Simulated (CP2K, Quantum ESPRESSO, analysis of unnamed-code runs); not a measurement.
**LiF (Fm-3m):H_i (on a bond, by F), a ladder of methods on one cell (CP2K)**

We place the charge-transition levels of H_i (on a bond, by F) in LiF (Fm-3m) with atom-centred orbitals, then repeat the energies at other levels of method to see what holds. Model: a cell of 64 host atoms with 1 H put in.

Method: CP2K Gaussian and plane waves DFT, PBEsol, SR-DZVP basis, GTH potentials; charged supercells in a uniform background, point-charge correction with alignment at far sites; the defect is named by its starting site, which the atom put in leaves on relaxing, at some charges or all; energies and band edges count from a defect-free reference that was run again at each level, in CP2K 2026.2.

### 1. The starting structure

The cell holds 65 atoms: 32 Li, 32 F and 1 H. Its edges and angles: a = 8.167 Å, b = 8.167 Å, c = 8.167 Å, α = 90.0°, β = 90.0°, γ = 90.0°. It derives from LiF (space group Fm-3m). Nearest the centre at fractional (0.252, 0.621, 0.498): H65 at 0.00 Å, F31 at 1.00 Å, Li28 at 1.02 Å, Li25 at 2.25 Å, Li27 at 2.25 Å, Li19 at 2.25 Å, Li57 at 2.25 Å, F32 at 2.26 Å.

Known beforehand: the electronic dielectric constant, 2.08, and the static one, 9.41, from a response run on this crystal (DFPT, PBEsol, Quantum ESPRESSO) at that run's own cell.

The cell's shortest repeat is 8.2 Å.

The lattice is that of the generated start and is not relaxed at this level, so the cell is under some stress. The defect cells started from host positions that belonged to a slightly different cell and were relaxed from there (far atoms can keep part of that offset, which is not corrected); the defect-free reference was therefore run again, with its atoms relaxed in this cell from the symmetric sites after random displacements of about 0.02 Å, and all energies, band edges, site potentials and the largest displacements by state count from it. The distances above are those of the first positions.

### 2. Band edges

Levels are counted from the valence top, which comes from the defect-free supercell, zone centre alone; the energy of the host comes from the defect-free supercell at the defects' own k-points, so that the host's part of the sampling error cancels.

The reference run again (same program, basis, grids and k-point as the defect cells; input and log not shown here) gives a total energy of -27618.511 eV, 0.357 eV below the mismatched cell, a highest filled level at -0.681 eV and a lowest empty one at 7.820 eV on its own zero.

The gap at this level is 8.50 eV.

Test of the sampling: at the zone centre alone the host's energy lies 3 meV an atom above its value on a dense mesh of the primitive cell, both taken in plane waves, close enough for the relaxations.

### 3. Relaxing each charge state

Each state starts from the atoms near the defect displaced at random, so that no symmetry of the ideal site is imposed. An odd electron count needs spin polarisation, and the total moment is held fixed to keep the state apart from its neighbours in spin. Charge 0 is shown in full.

defect.inp

```
&GLOBAL
  PROJECT defect
  RUN_TYPE GEO_OPT
  PRINT_LEVEL LOW
&END GLOBAL
&FORCE_EVAL
  METHOD QS
  &DFT
    BASIS_SET_FILE_NAME BASIS_MOLOPT
    POTENTIAL_FILE_NAME GTH_POTENTIALS
    UKS T
    MULTIPLICITY 2
    &MGRID
      CUTOFF 500
      REL_CUTOFF 45
      NGRIDS 5
    &END MGRID
    &QS
      METHOD GPW
      EPS_DEFAULT 1.0E-10
      EXTRAPOLATION USE_PREV_P
    &END QS
    &SCF
      SCF_GUESS ATOMIC
      EPS_SCF 1.0E-5
      MAX_SCF 150
      ADDED_MOS 16 16
      CHOLESKY OFF
      EPS_EIGVAL 1.0E-7
      &DIAGONALIZATION ON
        ALGORITHM STANDARD
      &END DIAGONALIZATION
      &MIXING ON
        METHOD BROYDEN_MIXING
        ALPHA 0.2
        BETA 1.5
        NBUFFER 8
      &END MIXING
      &SMEAR ON
        METHOD FERMI_DIRAC
        ELECTRONIC_TEMPERATURE [K] 116.045
        FIXED_MAGNETIC_MOMENT 1
      &END SMEAR
    &END SCF
    &XC
      &XC_FUNCTIONAL
        &GGA_X_PBE_SOL
        &END GGA_X_PBE_SOL
        &GGA_C_PBE_SOL
        &END GGA_C_PBE_SOL
      &END XC_FUNCTIONAL
    &END XC
    &PRINT
      &KPOINTS ON
      &END KPOINTS
      &MULLIKEN ON
        &EACH
          QS_SCF 0
          GEO_OPT 0
          CELL_OPT 0
          MD 0
        &END EACH
        ADD_LAST NUMERIC
      &END MULLIKEN
      &MO ON
        ENERGIES T
        OCCUPATION_NUMBERS T
        &EACH
          QS_SCF 0
          GEO_OPT 0
          CELL_OPT 0
          MD 0
        &END EACH
        ADD_LAST NUMERIC
      &END MO
      &E_DENSITY_CUBE ON
        STRIDE 2 2 2
        &EACH
          QS_SCF 0
          GEO_OPT 0
          CELL_OPT 0
          MD 0
        &END EACH
        ADD_LAST NUMERIC
      &END E_DENSITY_CUBE
      &V_HARTREE_CUBE ON
        STRIDE 2 2 2
        &EACH
          QS_SCF 0
          GEO_OPT 0
          CELL_OPT 0
          MD 0
        &END EACH
        ADD_LAST NUMERIC
      &END V_HARTREE_CUBE
    &END PRINT
  &END DFT
  &SUBSYS
    &CELL
      A 8.1668544000 0.0000000000 0.0000000000
      B 0.0000000000 8.1668544000 0.0000000000
      C 0.0000000000 0.0000000000 8.1668544000
      PERIODIC XYZ
    &END CELL
    &COORD
      Li  0.0385457281 0.0376028531 0.0384184000
      Li  0.0902414165 2.0531837474 2.0570453393
      Li  2.0912869000 0.0082906866 2.0696100233
      Li  2.0551257281 2.0529908531 0.0386724000
      F   0.0496965240 -0.0065933114 2.0380247808
      F   0.0379587281 2.0552528531 0.0385174000
      F   2.0541057281 0.0396088531 0.0383784000
      F   2.0811466085 2.0132961010 2.0518833966
      Li  0.0860558069 0.0477080881 4.0884856273
      Li  0.0719529018 2.0923246749 6.0839283123
      Li  2.0081501172 0.0419286191 6.1023944867
      Li  2.0153188525 2.0798242276 4.0878955295
      F   0.0850962341 0.0557470866 6.0897152096
      F   0.0400293652 2.0119469414 4.0455948550
      F   2.0112424518 0.0603478884 4.0856807100
      F   2.0339630384 2.0500585943 6.0410478326
      Li  0.0388637281 4.0688348531 0.0382994000
      Li  0.0602429079 6.0484473968 2.0303659556
      Li  2.0638586092 4.0554315495 2.0076499820
      Li  2.0800945433 6.0455530104 0.0206317572
      F   -0.0061274020 4.0589801252 2.0342697153
      F   0.0379167281 6.0872778531 0.0384344000
      F   2.0158672244 4.0418380285 0.0245604150
      F   2.0973903265 6.0700253203 2.0722194625
      Li  0.0687998560 4.0888487101 4.0347931621
      Li  0.0661096459 6.1172743204 6.0579361794
      Li  2.0763966675 4.1049830018 6.0593339226
      Li  2.0910321182 6.1199877461 4.0657813234
      F   -0.0085456164 4.0589967391 6.0726419309
      F   0.0766074939 6.1159978962 4.0840307634
      F   2.0263631071 4.1069664502 4.0492339677
      F   2.0861878652 6.0659203869 6.0546897433
      Li  4.0713957281 0.0380348531 0.0380434000
      Li  4.1071373689 2.0829153309 2.0711301700
      Li  6.0868087281 0.0383808531 2.0543214000
      Li  6.0875597281 2.0539128531 0.0382514000
      F   4.0869438675 0.0557494687 2.0986318712
      F   4.0700477281 2.0552018531 0.0383374000
      F   6.0860877281 0.0391208531 0.0384804000
      F   6.0860287281 2.0552398531 2.0545894000
      Li  4.1172209879 0.0186290523 4.0671314172
      Li  4.0783371432 2.0781529870 6.0446347853
      Li  6.0873107281 0.0387818531 6.0867204000
      Li  6.0881757281 2.0549828531 4.0702294000
      F   4.1124012552 0.0325380533 6.1121471099
      F   4.1094668528 2.0853578747 4.0648478671
      F   6.0864977281 0.0391288531 4.0705974000
      F   6.0860777281 2.0551998531 6.0865474000
      Li  4.0721327281 4.0688148531 0.0383654000
      Li  4.0955339767 6.1263658149 2.0713236926
      Li  6.0875427281 4.0697018531 2.0545974000
      Li  6.0875327281 6.0855148531 0.0388124000
      F   4.0633506831 4.0218815353 2.0604635401
      F   4.0700497281 6.0871518531 0.0384194000
      F   6.0860587281 4.0712208531 0.0384904000
      F   6.0861117281 6.0872908531 2.0545254000
      Li  4.0960245080 4.0734294588 4.0281272111
      Li  4.0326712118 6.1106849907 6.1052823143
      Li  6.0866647281 4.0701438531 6.0866654000
      Li  6.0723103491 6.1086588269 4.0285633253
      F   4.0805545645 4.0626450701 6.1346521757
      F   4.0916782201 6.1232364407 4.0977331438
      F   6.0919923787 4.0400410263 4.0319123206
      F   6.0861367281 6.0872568531 6.0866194000
      H   2.0492525301 5.0378696944 4.0335725036
    &END COORD
    &KIND Li
      BASIS_SET DZVP-MOLOPT-SR-GTH-q3
      POTENTIAL GTH-PBE-q3
    &END KIND
    &KIND F
      BASIS_SET DZVP-MOLOPT-SR-GTH-q7
      POTENTIAL GTH-PBE-q7
    &END KIND
    &KIND H
      BASIS_SET DZVP-MOLOPT-SR-GTH-q1
      POTENTIAL GTH-PBE-q1
    &END KIND
    &PRINT
      &ATOMIC_COORDINATES ON
      &END ATOMIC_COORDINATES
      &CELL ON
      &END CELL
    &END PRINT
  &END SUBSYS
  &PRINT
    &FORCES ON
    &END FORCES
  &END PRINT
&END FORCE_EVAL
&MOTION
  &GEO_OPT
    OPTIMIZER BFGS
    MAX_ITER 80
    MAX_FORCE [eV*angstrom^-1] 0.04
    RMS_FORCE [eV*angstrom^-1] 0.04
    MAX_DR 5.0E-2
    RMS_DR 3.0E-2
  &END GEO_OPT
  &PRINT
    &TRAJECTORY ON
    &END TRAJECTORY
    &CELL ON
    &END CELL
    &FORCES ON
    &END FORCES
    &RESTART OFF
    &END RESTART
    &RESTART_HISTORY OFF
    &END RESTART_HISTORY
  &END PRINT
&END MOTION
```

Command:

```
$ OMP_NUM_THREADS=1 cp2k.psmp -i defect.inp -o defect.out
```

Numbers of over 12 decimals in the logs are rounded to 6 here.

The log of the run:

```text
CP2K| version string:                                       CP2K version 2026.2
 CP2K| Input file name                                                defect.inp

[...]
GLOBAL| Basis set file name                                        BASIS_MOLOPT
 GLOBAL| Potential file name                                      GTH_POTENTIALS
[...]
GLOBAL| Project name                                                     defect
 GLOBAL| Run type                                                        GEO_OPT
[...]
GLOBAL| Total number of message passing processes                             1
 GLOBAL| Number of threads for this process                                    1
[...]
CELL| Volume [angstrom^3]:                                           544.708859
 CELL| Vector a [angstrom]:       8.167     0.000     0.000   |a| =     8.166854
 CELL| Vector b [angstrom]:       0.000     8.167     0.000   |b| =     8.166854
 CELL| Vector c [angstrom]:       0.000     0.000     8.167   |c| =     8.166854
 CELL| Angle (b,c), alpha [degree]:                                    90.000000
 CELL| Angle (a,c), beta  [degree]:                                    90.000000
 CELL| Angle (a,b), gamma [degree]:                                    90.000000
 CELL| Numerically orthorhombic:                                             YES
 CELL| Periodicity                                                           XYZ

[...]
TOTAL NUMBERS AND MAXIMUM NUMBERS

  Total number of            - Atomic kinds:                                   3
                             - Atoms:                                         65
                             - Shell sets:                                    65
                             - Shells:                                       291
                             - Primitive Cartesian functions:                325
                             - Cartesian basis functions:                    645
                             - Spherical basis functions:                    613

  Maximum angular momentum of- Orbital basis functions:                        2
                             - Local part of the GTH pseudopotential:          6
                             - Non-local part of the GTH pseudopotential:      0

 MODULE QUICKSTEP: ATOMIC COORDINATES IN ANGSTROM

   Atom Kind Element         X             Y             Z       Z(eff)     Mass
[... as in the input ...]

 SCF PARAMETERS         Density guess:                                    ATOMIC
                        --------------------------------------------------------
                        max_scf:                                             150
                        max_scf_history:                                       0
                        max_diis:                                              4
                        --------------------------------------------------------
                        eps_scf:                                        1.00E-05
                        eps_scf_history:                                0.00E+00
                        eps_diis:                                       1.00E-01
                        eps_eigval:                                     1.00E-07
                        --------------------------------------------------------
                        level_shift [a.u.]:                             0.000000
                        added MOs                                        16   16
                        --------------------------------------------------------
                        Mixing method:                            BROYDEN_MIXING
                                                charge density mixing in g-space
                        --------------------------------------------------------
                        Smear method:                                FERMI_DIRAC
                        Electronic temperature [K]:                        116.0
                        Electronic temperature [a.u.]:                  3.67E-04
                        Accuracy threshold:                             1.00E-10
                        Fixed magnetic moment set to:                        1.0
                        --------------------------------------------------------
                        No outer SCF

 BFGS| Use rational function optimization for step estimation:                NO
 BFGS| Use model Hessian for initial guess:                                  YES
 BFGS| Restart Hessian:                                                       NO
 BFGS| Trust radius:                                                       0.472

[...]
***                     STARTING GEOMETRY OPTIMIZATION                      ***
 ***                                   BFGS                                  ***
[...]
Extrapolation method: initial_guess

 Spin 1

 Number of electrons:                                                        161
 Number of occupied orbitals:                                                161
 Number of molecular orbitals:                                               177

 Spin 2

 Number of electrons:                                                        160
 Number of occupied orbitals:                                                160
[...]
***                    GEOMETRY OPTIMIZATION COMPLETED                      ***
[...]
write_final_structure: Optimization converged, writing XYZ file gladly:
  defect-FINAL-1_29.xyz

 write_final_structure: Optimization converged, writing CIF file gladly:
  defect-FINAL-1_29.cif

 write_final_structure: Done!

                    Reevaluating energy at the minimum

 Extrapolation method: previous_p

 Spin 1

 Number of electrons:                                                        161
 Number of occupied orbitals:                                                161
 Number of molecular orbitals:                                               177

 Spin 2

 Number of electrons:                                                        160
 Number of occupied orbitals:                                                160
 Number of molecular orbitals:                                               176

 Number of orbital functions:                                                613
 Number of independent orbital functions:                                    613

 SCF WAVEFUNCTION OPTIMIZATION

  Step     Update method    Convergence         Total energy    Change
  ------------------------------------------------------------------------------
     1 Broy./Diag. 0.20E+00     0.00001238     -1015.4010396829 -1.02E+03
     2 Broy./Diag. 0.20E+00     0.00000187     -1015.4008199199  2.20E-04

  *** SCF run converged in     2 steps ***

  Electronic density on regular grids:       -320.9999999827        0.0000000173
  Core density on regular grids:              320.9999999794       -0.0000000206
  Total charge density on r-space grids:       -0.0000000033
  Total charge density g-space grids:          -0.0000000033

  Overlap energy of the core charge distribution:               1.2e-13
  Self energy of the core charge distribution:              -2262.516571
  Core Hamiltonian energy:                                    592.069221
  Hartree energy:                                             861.837509
  Exchange-correlation energy:                               -206.790979
  Electronic entropic energy:                                  -0.000000
  Fermi energy:                                                 0.227921

  Total energy:                                             -1015.400820
  Total energy (extrapolated to T->0):                      -1015.400820

 MO| ALPHA EIGENVALUES AND OCCUPATION NUMBERS
 MO|
 MO|  Index      Eigenvalue [a.u.]        Eigenvalue [eV]             Occupation
 [... lower levels ...]
 MO|    152              -0.031931              -0.868884               1.000000
 MO|    153              -0.031746              -0.863865               1.000000
 MO|    154              -0.031701              -0.862615               1.000000
 MO|    155              -0.031644              -0.861064               1.000000
 MO|    156              -0.030293              -0.824303               1.000000
 MO|    157              -0.030255              -0.823281               1.000000
 MO|    158              -0.024289              -0.660940               1.000000
 MO|    159              -0.024239              -0.659575               1.000000
 MO|    160              -0.023918              -0.650834               1.000000
 MO|    161               0.101768               2.769249               1.000000
[...]
MO| Sum:                                                             161.000000
 MO| E(Fermi):            0.283873 a.u.          7.724577 eV
 MO| Band gap:            0.193822 a.u.          5.274176 eV

 MO| BETA EIGENVALUES AND OCCUPATION NUMBERS
 MO|
 MO|  Index      Eigenvalue [a.u.]        Eigenvalue [eV]             Occupation
 [... lower levels ...]
[...]
MO|    172               0.394722              10.740936               0.000000
 MO|    173               0.406454              11.060178               0.000000
 MO|    174               0.406725              11.067563               0.000000
 MO|    175               0.408778              11.123415               0.000000
 MO|    176               0.409251              11.136283               0.000000
 MO| Sum:                                                             160.000000
 MO| E(Fermi):            0.171970 a.u.          4.679533 eV
 MO| Band gap:            0.206174 a.u.          5.610289 eV

  Integrated spin density:                                          1.0000000000
  Integrated absolute spin density:                                 1.0229804228

 The sum of alpha and beta density is written in Cube    file format to the file:

 defect-ELECTRON_DENSITY-1_29.cube

 The spin density is written in Cube    file format to the file:

 defect-SPIN_DENSITY-1_29.cube

 !-----------------------------------------------------------------------------!
                     Mulliken Population Analysis

 #  Atom  Element  Kind  Atomic population (alpha,beta) Net charge  Spin moment
       1     Li       1         1.169108     1.160115     0.670776     0.008993
       2     Li       1         1.160963     1.162400     0.676637    -0.001437
       3     Li       1         1.135058     1.164774     0.700168    -0.029716
       4     Li       1         1.172580     1.169310     0.658110     0.003270
       5     F        2         3.836699     3.836623    -0.673322     0.000076
       6     F        2         3.836790     3.836931    -0.673721    -0.000141
       7     F        2         3.836283     3.836147    -0.672430     0.000136
       8     F        2         3.837954     3.838498    -0.676452    -0.000543
       9     Li       1         1.170615     1.168529     0.660857     0.002086
      10     Li       1         1.171613     1.159664     0.668723     0.011950
[...]
61     F        2         3.838069     3.838575    -0.676644    -0.000506
      62     F        2         3.830824     3.803116    -0.633941     0.027708
      63     F        2         3.838040     3.838335    -0.676376    -0.000295
      64     F        2         3.836844     3.836784    -0.673628     0.000060
      65     H        3         0.734217     0.129424     0.136360     0.604793
 # Total charge and spin      161.000000   160.000000    -0.000000     1.000000

 !-----------------------------------------------------------------------------!

 ENERGY| Total FORCE_EVAL ( QS ) energy [hartree]          -1015.400820
```

The job ended after 3.5 h (1 thread of Arm Neoverse V2, shared host; peak memory 2.1 GiB).

The trajectory file begins after the first move, so step 0 below is not the start; the moves count from the displaced start. The last entry is the final structure solved once more.

(Part 1 of 3 ends here.)

[Logs are printed without paths, hosts, clocks, repeated set-up lines and the standing remarks that a program may print on its own settings, such as how far it seeks lower states.]

[Hosts, paths, dates, database ids (printed as entryN), source tags and the programs' standing remarks are cut or masked in the printed files.]

[For some hosts the program warned that the k-mesh of the response run may be too coarse for force constants and the static dielectric constant; such warnings are not shown here.]

[Charge tables in the logs are Mulliken or Hirshfeld populations, whose sizes and signs can differ; where basis functions stand at a vacancy, SIESTA counts their charge against the missing atom's valence.]

[In relaxation paths of CP2K, step 0 can be the structure after the first move, since the trajectory file begins there, and the last row can be the final structure solved once more.]

[This study's Quantum ESPRESSO runs used version 7.5.]
